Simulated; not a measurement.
**H_i (4-fold void) (+1) in a 72-atom cell of MgH2 (P4_2/mnm)**

One charge state (+1) of a self-interstitial in MgH2 (P4_2/mnm), run in a cell of 72 host atoms with 1 H put in.

Main program and level: unnamed code; plane-wave PAW DFT, r2SCAN; relaxation and single points of a defect supercell at fixed charge in a uniform background.

**1. Set-up**

The cell holds 73 atoms: 24 Mg and 49 H. Cell: a = 8.970 Å, b = 8.970 Å, c = 8.990 Å, α = 90.0°, β = 90.0°, γ = 90.0°. It derives from MgH2 (space group P4_2/mnm). Nearest the centre at fractional (0.250, 0.000, 0.750): H73 at 0.00 Å, H16 at 1.79 Å, H33 at 1.79 Å, H17 at 1.79 Å, H36 at 1.79 Å, Mg14 at 2.36 Å, Mg13 at 2.36 Å, Mg50 at 2.36 Å. The cell carries charge +1.

As a file:

```xyz
73
Lattice="8.9700 0.0000 0.0000 0.0000 8.9700 0.0000 0.0000 0.0000 8.9896" Properties=species:S:1:pos:R:3 pbc="T T T"
Mg    2.2425    2.2425    1.4983
Mg    0.0000    0.0000    0.0000
H     3.1188    3.1188    0.0000
H     3.6087    0.8763    1.4983
H     1.3662    1.3662    0.0000
H     0.8763    3.6087    1.4983
Mg    2.2425    2.2425    4.4948
Mg    0.0000    0.0000    2.9965
H     3.1188    3.1188    2.9965
H     3.6087    0.8763    4.4948
H     1.3662    1.3662    2.9965
H     0.8763    3.6087    4.4948
Mg    2.2425    2.2425    7.4914
Mg    0.0000    0.0000    5.9931
H     3.1188    3.1188    5.9931
H     3.6087    0.8763    7.4914
H     1.3662    1.3662    5.9931
H     0.8763    3.6087    7.4914
Mg    2.2425    6.7275    1.4983
Mg    0.0000    4.4850    0.0000
H     3.1188    7.6038    0.0000
H     3.6087    5.3613    1.4983
H     1.3662    5.8512    0.0000
H     0.8763    8.0937    1.4983
Mg    2.2425    6.7275    4.4948
Mg    0.0000    4.4850    2.9965
H     3.1188    7.6038    2.9965
H     3.6087    5.3613    4.4948
H     1.3662    5.8512    2.9965
H     0.8763    8.0937    4.4948
Mg    2.2425    6.7275    7.4914
Mg    0.0000    4.4850    5.9931
H     3.1188    7.6038    5.9931
H     3.6087    5.3613    7.4914
H     1.3662    5.8512    5.9931
H     0.8763    8.0937    7.4914
Mg    6.7275    2.2425    1.4983
Mg    4.4850    0.0000    0.0000
H     7.6038    3.1188    0.0000
H     8.0937    0.8763    1.4983
H     5.8512    1.3662    0.0000
H     5.3613    3.6087    1.4983
Mg    6.7275    2.2425    4.4948
Mg    4.4850    0.0000    2.9965
H     7.6038    3.1188    2.9965
H     8.0937    0.8763    4.4948
H     5.8512    1.3662    2.9965
H     5.3613    3.6087    4.4948
Mg    6.7275    2.2425    7.4914
Mg    4.4850    0.0000    5.9931
H     7.6038    3.1188    5.9931
H     8.0937    0.8763    7.4914
H     5.8512    1.3662    5.9931
H     5.3613    3.6087    7.4914
Mg    6.7275    6.7275    1.4983
Mg    4.4850    4.4850    0.0000
H     7.6038    7.6038    0.0000
H     8.0937    5.3613    1.4983
H     5.8512    5.8512    0.0000
H     5.3613    8.0937    1.4983
Mg    6.7275    6.7275    4.4948
Mg    4.4850    4.4850    2.9965
H     7.6038    7.6038    2.9965
H     8.0937    5.3613    4.4948
H     5.8512    5.8512    2.9965
H     5.3613    8.0937    4.4948
Mg    6.7275    6.7275    7.4914
Mg    4.4850    4.4850    5.9931
H     7.6038    7.6038    5.9931
H     8.0937    5.3613    7.4914
H     5.8512    5.8512    5.9931
H     5.3613    8.0937    7.4914
H     2.2425    0.0000    6.7422
```

Screening for the image-charge correction: ε∞ = (4.16, 4.16, 4.21), ε0 = (11.89, 11.89, 8.50), from a response run on this crystal (DFPT, PBEsol) at that run's own cell.

The cell's shortest repeat is 9.0 Å.

**2. Geometry, r2SCAN**

Each atom starts 0.05 Å or so off its site in a random direction: a symmetric start keeps its symmetry, and would miss off-centre moves and Jahn–Teller distortions. Forces are taken at the zone centre alone. The cell holds 1 electron fewer than the neutral one, with a uniform background that keeps it neutral on the whole.

Contents of qp1.relax_smeared/input.yaml:

```yaml
crystal:
  lattice:
    - [4.48500494, 0.0, 0.0]
    - [0.0, 4.48500494, 0.0]
    - [0.0, 0.0, 2.99654123]
  atoms:
    - { symbol: Mg, position: [0.5, 0.5, 0.5] }
    - { symbol: Mg, position: [0.0, 0.0, 0.0] }
    - { symbol: H, position: [0.69539218, 0.69539218, 0.0] }
    - { symbol: H, position: [0.80460782, 0.19539218, 0.5] }
    - { symbol: H, position: [0.30460782, 0.30460782, 0.0] }
    - { symbol: H, position: [0.19539218, 0.80460782, 0.5] }
  supercell: [2, 2, 3]
  defects: [{ interstitial: { symbol: H, position: [0.25, 0.0, 0.75] } }]
total_charge: 1
basis:
  ecutwfc: 500
  xc_grid: 2
hamiltonian:
  xc: r2scan
kpoints:
  mp_grid: { grid: [1, 1, 1] }
scf:
  occupations: { method: fermi_dirac, width: 0.01 }
  max_iter: 100
output:
  forces: true
  charged_corrections: { epsilon: [4.16, 4.16, 4.21], static_epsilon: [11.89, 11.89, 8.5] }
relax:
  f_tol: 0.01
  max_steps: 80
  random_displacement: { amplitude: 0.05, seed: 7 }
checkpoint:
  write: "../qp1.relax_smeared.run"
  compress: false
  write_wavefunctions: true
  write_every: 100000
```

Command:

```
$ dft run input.yaml --threads 4 --pin off --max-ram 7536MiB --backend cpu --events-out ev --progress --plain --runs-dir out
```

Numbers of over 12 decimals in the logs are rounded to 6 here.

The program printed:

```text
[... repeated set-up lines and file paths are left out, and long positions are rounded to six places ...]
Engine: dft, x86_64-unknown-linux-gnu
Pseudopotentials: kind: paw
Pseudopotential: Mg, paw, valence charge 10, recommended cutoff 500 eV (meta_gga), Mg.paw
Pseudopotential: H, paw, valence charge 1, recommended cutoff 500 eV (meta_gga), H.paw
Functional definition: r2SCAN
  parameter k0 = 0.174
  parameter k1 = 0.065
  parameter a1 = 4.9479
  exchange = r2scan_x(k0 = k0, k1 = k1, a1 = a1)
  correlation = r2scan_c
Crystal: 73 atoms, lattice volume = 723.315 Å³
Basis set: ecut = 500 eV, 18333 PW (Γ), exchange–correlation on 144×144×144 points (8 copies of the dense FFT grid, shifted against one another)
Bands: 217, of which v1, the nominal top of the filled ones, is band 144 counted from 1 (143 counted from 0)
Symmetry: 1 space group operations
k-points: 1
Non-local potential: Mg, projectors of the file, l = 0: 3, l = 1: 2, l = 2: 1
Non-local potential: H, projectors of the file, l = 0: 2, l = 1: 1
PAW form: soft (Blöchl's): semilocal exchange-correlation on the pseudo side does not see the compensation charge
PAW frozen core: Mg, regenerated for the run's functional (the file was generated under x = pbe(κ = 0.804, μ = 0.219515), c = pbe(β = 0.066725))
PAW one-centre angular grid: Mg, 302 points (default); XC on 224 Gauss nodes
PAW one-centre angular grid: H, 302 points (default); XC on 160 Gauss nodes
Initial density: superposition of atomic densities (neutral atoms scaled as one to the charged cell's electrons: chi_scale 0, normalization atom), corrected by the library's trained network
Initial wavefunctions: pseudopotential atomic-orbital guess
Functional: x = r2scan, c = r2scan; τ floored in thin density (d = 2e-4 eV/Å³)
SCF iter   1: F=—  HF=-47033.659887 eV  |F-HF|=—  |Δ(HF+E_count)|=         —  Δρ=1.63e-2  dr2=2.04e0  dr2_τ=1.08e-1  ethr=1.77e-3  ⟨swp⟩=6.0  Hψ=885  notcnv=0  defer=20
preconditioner: auto → Resta (q_TF=auto, 2.340 Å⁻¹)  ε∞=2.6  [insulator: Δε(μ)=2.735 eV  Ē_g=10.855 eV  σ=0.010 eV  W_gap=1.00  n_scr=170 (ndim 8)  ℏωp=13.5 eV  f_vac=0.000  D(μ)=0.00/eV (n_scr^D=0)  ε∞_Penn≈2.6]
SCF iter   2: F=—  HF=-47033.420012 eV  |F-HF|=—  |Δ(HF+E_count)|=   2.40e-1  Δρ=6.86e-3  dr2=3.62e-1  dr2_τ=4.11e-3  ethr=7.10e-4  ⟨swp⟩=2.0  Hψ=303  notcnv=0  defer=68
SCF iter   3: F=—  HF=-47033.356144 eV  |F-HF|=—  |Δ(HF+E_count)|=   6.39e-2  Δρ=1.56e-3  dr2=1.91e-2  dr2_τ=3.50e-4  ethr=1.26e-4  ⟨swp⟩=3.0  Hψ=207  notcnv=0  defer=68
SCF iter   4: F=—  HF=-47033.360910 eV  |F-HF|=—  |Δ(HF+E_count)|=   4.77e-3  Δρ=3.39e-4  dr2=8.31e-4  dr2_τ=1.90e-5  ethr=6.62e-6  ⟨swp⟩=5.0  Hψ=307  notcnv=0  defer=67
SCF iter   5: F=—  HF=-47033.361766 eV  |F-HF|=—  |Δ(HF+E_count)|=   8.56e-4  Δρ=7.40e-5  dr2=4.36e-5  dr2_τ=1.21e-6  ethr=2.88e-7  ⟨swp⟩=2.0  Hψ=204  notcnv=0  defer=67
SCF iter   6: F=-47033.361801 eV  HF=-47033.361799 eV  |F-HF|=2.12e-6  |Δ(HF+E_count)|=   3.36e-5  Δρ=1.93e-5  dr2=2.11e-6  dr2_τ=4.91e-8  ethr=8.68e-10  ⟨swp⟩=3.0  Hψ=691  notcnv=0
SCF 1 converged in 6 iterations: F = -47033.361801 eV  dr2 = 2.11e-6
  greatest PAW one-centre occupation: 1.000 electrons in one spin orbital (limit 2), on the Mg atom at site 12 (counted from 0), in its partial waves of l = 0
relax step   1: F+E_penalty+E_count = -47033.36180146 eV  Δ(F+E_penalty+E_count) = +0.000e0 eV  max|allowed force component| = 1.062e0 eV/Å  Δτ_max = 0.0000 Å  (6 SCF iters, dr2 threshold 2.50e-6 eV, accepted)
[... the SCF cycles and remarks between the steps are left out from here to the last step ...]
relax step   2: F+E_penalty+E_count = -47034.51146454 eV  Δ(F+E_penalty+E_count) = -1.150e0 eV  max|allowed force component| = 7.084e-1 eV/Å  Δτ_max = 0.1950 Å  (5 SCF iters, dr2 threshold 7.04e-5 eV, accepted)
relax step   3: F+E_penalty+E_count = -47035.08954239 eV  Δ(F+E_penalty+E_count) = -5.781e-1 eV  max|allowed force component| = 1.239e0 eV/Å  Δτ_max = 0.1950 Å  (5 SCF iters, dr2 threshold 3.14e-5 eV, accepted)
relax step   4: F+E_penalty+E_count = -47035.62304128 eV  Δ(F+E_penalty+E_count) = -5.335e-1 eV  max|allowed force component| = 7.321e-1 eV/Å  Δτ_max = 0.1952 Å  (5 SCF iters, dr2 threshold 1.00e-4 eV, accepted)
relax step   5: F+E_penalty+E_count = -47035.85578507 eV  Δ(F+E_penalty+E_count) = -2.327e-1 eV  max|allowed force component| = 2.230e0 eV/Å  Δτ_max = 0.1973 Å  (5 SCF iters, dr2 threshold 1.00e-4 eV, accepted)
relax step   6: F+E_penalty+E_count = -47036.13260148 eV  Δ(F+E_penalty+E_count) = -2.768e-1 eV  max|allowed force component| = 2.743e-1 eV/Å  Δτ_max = 0.1930 Å  (5 SCF iters, dr2 threshold 1.00e-4 eV, accepted)
relax step   7: F+E_penalty+E_count = -47036.19958368 eV  Δ(F+E_penalty+E_count) = -6.698e-2 eV  max|allowed force component| = 1.072e-1 eV/Å  Δτ_max = 0.0838 Å  (5 SCF iters, dr2 threshold 4.70e-6 eV, accepted)
relax step   8: F+E_penalty+E_count = -47036.23643053 eV  Δ(F+E_penalty+E_count) = -3.685e-2 eV  max|allowed force component| = 2.853e-1 eV/Å  Δτ_max = 0.1725 Å  (6 SCF iters, dr2 threshold 7.18e-7 eV, accepted)
relax step   9: F+E_penalty+E_count = -47036.25515043 eV  Δ(F+E_penalty+E_count) = -1.872e-2 eV  max|allowed force component| = 9.972e-1 eV/Å  Δτ_max = 0.1953 Å  (5 SCF iters, dr2 threshold 1.24e-5 eV, accepted)
relax step  10: F+E_penalty+E_count = -47036.32103224 eV  Δ(F+E_penalty+E_count) = -6.588e-2 eV  max|allowed force component| = 1.877e-1 eV/Å  Δτ_max = 0.2000 Å  (5 SCF iters, dr2 threshold 1.00e-4 eV, accepted)
relax step  11: F+E_penalty+E_count = -47036.34800378 eV  Δ(F+E_penalty+E_count) = -2.697e-2 eV  max|allowed force component| = 1.405e-1 eV/Å  Δτ_max = 0.2000 Å  (5 SCF iters, dr2 threshold 2.20e-6 eV, accepted)
relax step  12: F+E_penalty+E_count = -47036.35046068 eV  Δ(F+E_penalty+E_count) = -2.457e-3 eV  max|allowed force component| = 3.102e-2 eV/Å  Δτ_max = 0.0379 Å  (4 SCF iters, dr2 threshold 1.23e-6 eV, accepted)
relax step  13: F+E_penalty+E_count = -47036.35063403 eV  Δ(F+E_penalty+E_count) = -1.734e-4 eV  max|allowed force component| = 1.130e-2 eV/Å  Δτ_max = 0.0084 Å  (4 SCF iters, accepted)
SCF iter   1: F=—  HF=-47036.350284 eV  |F-HF|=—  |Δ(HF+E_count)|=         —  Δρ=9.54e-5  dr2=4.36e-5  dr2_τ=1.21e-5  ethr=1.19e-7  ⟨swp⟩=4.0  Hψ=406  notcnv=0  defer=69
SCF iter   2: F=—  HF=-47036.350652 eV  |F-HF|=—  |Δ(HF+E_count)|=   3.68e-4  Δρ=4.68e-5  dr2=1.03e-5  dr2_τ=4.46e-7  ethr=1.51e-8  ⟨swp⟩=2.0  Hψ=251  notcnv=0  defer=69
SCF iter   3: F=—  HF=-47036.350652 eV  |F-HF|=—  |Δ(HF+E_count)|=   2.75e-8  Δρ=4.03e-6  dr2=1.21e-7  dr2_τ=3.70e-9  ethr=3.58e-9  ⟨swp⟩=2.0  Hψ=193  notcnv=0  defer=69
SCF iter   4: F=-47036.350652 eV  HF=-47036.350652 eV  |F-HF|=3.24e-9  |Δ(HF+E_count)|=   5.92e-8  Δρ=8.00e-7  dr2=5.44e-9  dr2_τ=1.80e-10  ethr=3.47e-11  ⟨swp⟩=4.0  Hψ=529  notcnv=0
SCF 14 converged in 4 iterations: F = -47036.350652 eV  dr2 = 5.44e-9
relax step  14: F+E_penalty+E_count = -47036.35065178 eV  Δ(F+E_penalty+E_count) = -1.775e-5 eV  max|allowed force component| = 9.999e-4 eV/Å  Δτ_max = 0.0026 Å  (4 SCF iters, accepted)
NSCF: frozen V_eff on 1 k-points
the band table was solved once a step of the walk had ended and its energy, with any forces and stress, was formed, with the checks that follow a solve (987 applications of the Hamiltonian). They found nothing against the state; [...]
iter 1 solved again at ethr=1.89e-12 eV; its pass at ethr=3.10e-3 eV (dr2=5.44e-9 eV) is discarded
SCF iter   1: F=—  HF=-47036.350652 eV  |F-HF|=—  |Δ(HF+E_count)|=         —  Δρ=8.00e-7  dr2=5.44e-9  dr2_τ=1.80e-10  ethr=1.89e-12  ⟨swp⟩=2.0  Hψ=605  notcnv=0
SCF iter   2: F=-47036.350652 eV  HF=-47036.350652 eV  |F-HF|=1.30e-9  |Δ(HF+E_count)|=   2.44e-9  Δρ=4.97e-7  dr2=2.16e-9  dr2_τ=3.48e-11  ethr=1.89e-12  ⟨swp⟩=2.0  Hψ=365  notcnv=0
SCF 15 converged in 2 iterations: F = -47036.350652 eV  dr2 = 2.16e-9
NSCF: frozen V_eff on 1 k-points
the band table was solved once a step of the walk had ended and its energy, with any forces and stress, was formed, with the checks that follow a solve (706 applications of the Hamiltonian). They found nothing against the state; [...]
SCF converged after 2 iterations
Free energy (F): -47036.350652 eV
Harris-Foulkes:  -47036.350652 eV  (|F-HF|=1.30e-9)
Internal energy: -47036.350652 eV  (E = F + TS)
E sigma→0 (E₀):  -47036.350652 eV
Fermi energy:    3.956057 eV
--- Per-component energies (eV) ---
  E_band       = -9347.717179
  E_kinetic    = 2512.249666
  E_local      = -41329.860558  (includes V_loc(G=0)·N_el)
  E_nonlocal   = 2363.157876
  E_hartree    = 14835.343538
  E_xc         = -1111.157372
  E_vxc        = -1577.765689  (∫ρ·V_xc dr)
  E_paw        = -7135.233017  (= ΣΔE_a)
  E_vpaw       = -1071.854970  (= ΣTr[D̂ρ^β])
  E_aug_tail   = -0.023245  (compensation charges beyond the density's cutoff)
  E_vtau       = 85.692616  (kinetic-family band-sum trace: ∫τ·v_τ [+ j·A + Jᵃ·Aᵃ] dr)
  E_ewald      = -17170.198545
  E_core_change = -0.628996  (= ΣΔE_core)
  E_smearing   = -0.000000  (= −TS)
  E_closure    = 0.000000  (closes the sum)
  E_deformation_potential = 10.186137  (in the stress; not in F)
  Σ components = -47036.350652   (vs F -47036.350652, Δ=0.00e0)
--- Forces (eV/Å), atoms counted from 1 ---
  atom   1  Mg     0.00027593    -0.00013675    -0.00045175
  atom   2  Mg     0.00030644     0.00019865    -0.00026208
  [... 2 atoms left out ...]
  atom   5  H     -0.00002511    -0.00012403     0.00004417
  [... 7 atoms left out ...]
  atom  13  Mg     0.00008911    -0.00028347    -0.00002508
  atom  14  Mg     0.00037768     0.00012310     0.00028877
  [... 1 atom left out ...]
  atom  16  H     -0.00021323    -0.00052615     0.00004766
  atom  17  H     -0.00004702    -0.00013994    -0.00019828
  [... 13 atoms left out ...]
  atom  31  Mg     0.00026133     0.00033669    -0.00020288
  [... 1 atom left out ...]
  atom  33  H     -0.00009929    -0.00023159    -0.00022298
  [... 2 atoms left out ...]
  atom  36  H      0.00021691    -0.00025228     0.00000237
  [... 13 atoms left out ...]
  atom  50  Mg    -0.00028627     0.00042543     0.00009430
  [... 22 atoms left out ...]
  atom  73  H      0.00110344     0.00087982     0.00001240
  max |Σ_I F_I| component: 7.48e-3 eV/Å
--- Charged-cell corrections in eV (Makov–Payne, q = +1.000 e, ε = [11.890, 11.890, 8.500]) ---
  F (periodic)     = -47036.350652  (uncorrected; the corrections below are reported, never added to it)
  E_corr1          = +0.211915  (monopole, q²α_M/2ε̄L, of the cell on which ε is isotropic)
  F Makov-Payne    = -47036.138737  (F + E_corr1; no measured alignment; for a localised charge, not one spread in a band: unchecked)
  no potential alignment in this run, which stands beside a crystal: run the host's input off dft write-host-input, and read the two finished runs by dft place-levels (neither reads a slab, a wire or a sheet, whose cell leaves a vacuum)
--- Band table (eV) ---
  k-point 0: bands = ["-74.8978", "-74.8974", "-74.8040", "-74.5912", [... 209 left out ...] "14.5326", "14.5794", "14.6328", "14.6445"]
--- Relaxed structure (14 steps of the walk, 14 accepted, 0 SCFs on fresh bases) ---
  F+E_penalty+E_count = -47036.35065178 eV   max|allowed force component| = 9.999e-4 eV/Å
  atoms:
    - { symbol: Mg, position: [0.250981, 0.245561, 0.164010] }
    - { symbol: Mg, position: [-0.002221, -0.001486, -0.001202] }
    [... 2 atoms left out ...]
    - { symbol: H, position: [0.153703, 0.150896, -0.007787] }
    [... 7 atoms left out ...]
    - { symbol: Mg, position: [0.220669, 0.275931, 0.832261] }
    - { symbol: Mg, position: [-0.002223, -0.001479, 0.665686] }
    [... 1 atom left out ...]
    - { symbol: H, position: [0.423580, 0.132618, 0.832243] }
    - { symbol: H, position: [0.153703, 0.150899, 0.672301] }
    [... 13 atoms left out ...]
    - { symbol: Mg, position: [0.246324, 0.746728, 0.832247] }
    [... 1 atom left out ...]
    - { symbol: H, position: [0.348379, 0.851225, 0.668898] }
    [... 2 atoms left out ...]
    - { symbol: H, position: [0.095769, 0.901316, 0.832243] }
    [... 13 atoms left out ...]
    - { symbol: Mg, position: [0.520071, -0.023533, 0.649318] }
    [... 22 atoms left out ...]
    - { symbol: H, position: [0.363686, 0.072739, 0.832243] }
```

It took 66 s on 4 threads of Intel Xeon Platinum 8375C at 2.90GHz (Ice Lake), shared host; peak memory 1.3 GiB; 4 min of CPU time.

Relaxation path:

| step | energy less that of the first step (eV) | largest force component (eV/Å) |
| --- | --- | --- |
| 1 | 0.0000 | 1.0615 |
| 2 | -1.1497 | 0.7084 |
| 3 | -1.7277 | 1.2391 |
| 4 | -2.2612 | 0.7321 |
| 5 | -2.4940 | 2.2304 |
| 6 | -2.7708 | 0.2743 |
| 7 | -2.8378 | 0.1072 |
| 8 | -2.8746 | 0.2853 |
| 9 | -2.8933 | 0.9972 |
| 10 | -2.9592 | 0.1877 |
| 11 | -2.9862 | 0.1405 |
| 12 | -2.9887 | 0.0310 |
| 13 | -2.9888 | 0.0113 |
| 14 | -2.9889 | 0.0010 |

The atoms that moved most (Å, from the sites as typed, ahead of the random displacement, the mean shift of all atoms taken out):

| atom | dx | dy | dz | length |
| --- | --- | --- | --- | --- |
| H73 | 1.017 | 0.655 | 0.739 | 1.418 |
| H16 | 0.188 | 0.316 | -0.010 | 0.368 |
| Mg13 | -0.266 | 0.235 | -0.010 | 0.355 |
| Mg50 | 0.178 | -0.208 | -0.156 | 0.315 |
| Mg38 | 0.177 | -0.208 | 0.136 | 0.305 |
| H18 | -0.155 | 0.125 | -0.010 | 0.199 |
| H66 | 0.041 | -0.072 | -0.141 | 0.163 |
| H60 | 0.041 | -0.072 | 0.120 | 0.146 |

The largest force component ends at 0.0010 eV/Å, within the tolerance of 0.01 eV/Å. The energy fell by 2.99 eV, counted from the randomly displaced start.

Neighbours of H73 at the end:

| atom | distance (Å) |
| --- | --- |
| H16 | 0.760 |
| Mg13 | 2.229 |
| Mg38 | 2.327 |
| Mg50 | 2.328 |
| H17 | 2.471 |
| H5 | 2.471 |
| H33 | 2.475 |
| H21 | 2.475 |

Among the atoms that came to bonding distance: H16–H73 0.76 Å (from 1.79).

(Continued in part 2 of 2.)

[Logs are printed without paths, hosts, clocks, repeated set-up lines and the standing remarks that a program may print on its own settings, such as how far it seeks lower states.]

[Hosts, paths, dates, database ids (printed as entryN), source tags and the programs' standing remarks are cut or masked in the printed files.]

[A defect's name tells the site on which it was built; relaxed atoms can leave that site.]

[For some hosts the program warned that the k-mesh of the response run may be too coarse for force constants and the static dielectric constant; such warnings are not shown here.]
